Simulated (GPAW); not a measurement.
Planning a run of GPAW 26.7.0 on MoS2 (P6_3/mmc). The input:

```python
import json
import numpy as np
from gpaw.mpi import world
from gpaw.response.g0w0 import G0W0

gw = G0W0('full.gpw',
    filename='gw',
    kpts=[0, 4],
    bands=(24, 28),
    ecut=np.float64(126.612),
    integrate_gamma='WS',
    ppa=True,
    ecut_extrapolation=True)
gw.calculate()
res = {mode: {k: v for k, v in r.items() if k != 'sigma_eskwn'}
       for mode, r in gw.all_results.items()}

if world.rank == 0:
    with open('result.json', 'w') as f:
        json.dump(res, f, default=lambda x: x.tolist())
```

The database entry behind the starting cell differs from later determinations by our own check (about 0.3 % long), so it need not match the best structure at ambient conditions.

```sh
mpirun -n 4 gpaw python run.py
```

The stored states that it reads are on a 6×6×1 mesh. The structure is hexagonal, space group P6_3/mmc (No. 194). Conventional cell: a = 3.232 Å, b = 3.232 Å, c = 12.324 Å, α = 90.00°, β = 90.00°, γ = 120.00°. Mo has 6 S at 2.44 Å nearest. S has 3 Mo at 2.44 Å nearest. Farther neighbours and most contacts between anions are not listed.

Question: Estimate wall time and host memory on 4 MPI ranks of Intel Xeon 6975P-C (Granite Rapids), shared host.

It took 6.2 min; on shared hardware allow 3.1 min to 12 min. Peak host memory was 1.8 GiB.

The screening grows as filled bands × empty bands × pairs of k points, times the square of the screening basis for the matrix.

[Paths, hosts, dates, memory and timing lines, banners, echoed tables and standing remarks are left out of the program output.]

[Logs are printed without paths, hosts, clocks, repeated set-up lines and the standing remarks that a program may print on its own settings, such as how far it seeks lower states.]

[Runs of the session that timed out or met a known fault of the program may be left out.]

[Hosts, paths, dates, database ids (printed as entryN), source tags and the programs' standing remarks are cut or masked in the printed files.]
